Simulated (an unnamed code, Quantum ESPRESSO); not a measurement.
**ZrO2 [001], tetragonal: pulling along c**

The c axis is held at a set length while the cell relaxes sideways. How do the lateral strain and the stress follow? The strained cell has c along the load; unstrained it is a = 3.5827 Å, b = 3.5827 Å, c = 5.1741 Å, α = 90.00°, β = 90.00°, γ = 90.00°, with 6 atoms. The symmetry of the cell is held, so distortions that would lower it, which this phase may prefer, aren't tested.

Calculated with Quantum ESPRESSO 7.5, PBEsol, PseudoDojo 0.4.1 norm-conserving potentials, cutoff 1170 eV, Fermi–Dirac smearing 0.02 eV, k-mesh 8×8×6, no spin polarisation, no spin-orbit coupling.

Relaxed positions at 0 %:

```csv
atom,x,y,z
Zr,0.0000,0.0000,0.0000
Zr,0.5000,0.5000,0.5000
O,0.0000,0.5000,0.2016
O,0.0000,0.5000,0.7016
O,0.5000,0.0000,0.2984
O,0.5000,0.0000,0.7984
```

```csv
ε_c (%),a (Å),c (Å),ε_a (%),"σ (GPa, tension positive)"
−3,3.5955,5.0189,0.357,−10.33
−2,3.5911,5.0706,0.232,−6.54
−1,3.5867,5.1224,0.111,−3.11
0,3.5827,5.1741,0.000,0.01
1,3.5789,5.2259,−0.107,2.82
3,3.5719,5.3294,−0.304,7.57
```

**Question.** Fit both responses and give the free strain and the stress at +2 %, a row left out above.

Least squares with y = y0 + y1 ε + y2 ε² (ε in %) gives ε_a = −0.001 + (−0.1101) ε + (0.0030) ε² and σ = 0.01 + (2.979) ε + (−0.154) ε² GPa. The linear terms put the ratio of free to applied strain at −0.110 and the Young modulus at 298 GPa.

At +2 % the free strain comes out as −0.209 %. The run itself gives −0.208 %, so the estimate misses by 0.001 %, a rounding's worth.

The stress comes out as 5.36 GPa. The run itself gives 5.34 GPa, so the estimate misses by 0.02 GPa; the fitted rows themselves lie up to 0.02 GPa off the law.

The negative ε² term means that the crystal stiffens in compression and softens in tension.

The same fit over all rows at other levels or in other programs gives the strain ratio = −0.110 with PBEsol (unnamed code) and −0.110 with PBEsol (Quantum ESPRESSO, GBRV).

Wall times in the study that this comes from, which may hold more runs than are used here (PBEsol, ZrO2, 6 atoms), on shared hosts:

| program | run | k-mesh | cutoff | hardware | runs | wall time |
| --- | --- | --- | --- | --- | --- | --- |
| unnamed code | cell relaxation | 8×8×6 | 600 eV | 4 threads of AMD EPYC 7B13 (Zen 3) | 1 | 13 s |
| unnamed code | cell relaxation and bands | 8×8×6 | 600 eV | 4 threads of AMD EPYC 7B13 (Zen 3) | 5 | 7.1 to 14 s each |
| unnamed code | cell relaxation and bands | 8×8×5 | 600 eV | 4 threads of AMD EPYC 7B13 (Zen 3) | 2 | 9.8 to 11 s each |

[Logs are printed without paths, hosts, clocks, repeated set-up lines and the standing remarks that a program may print on its own settings, such as how far it seeks lower states.]
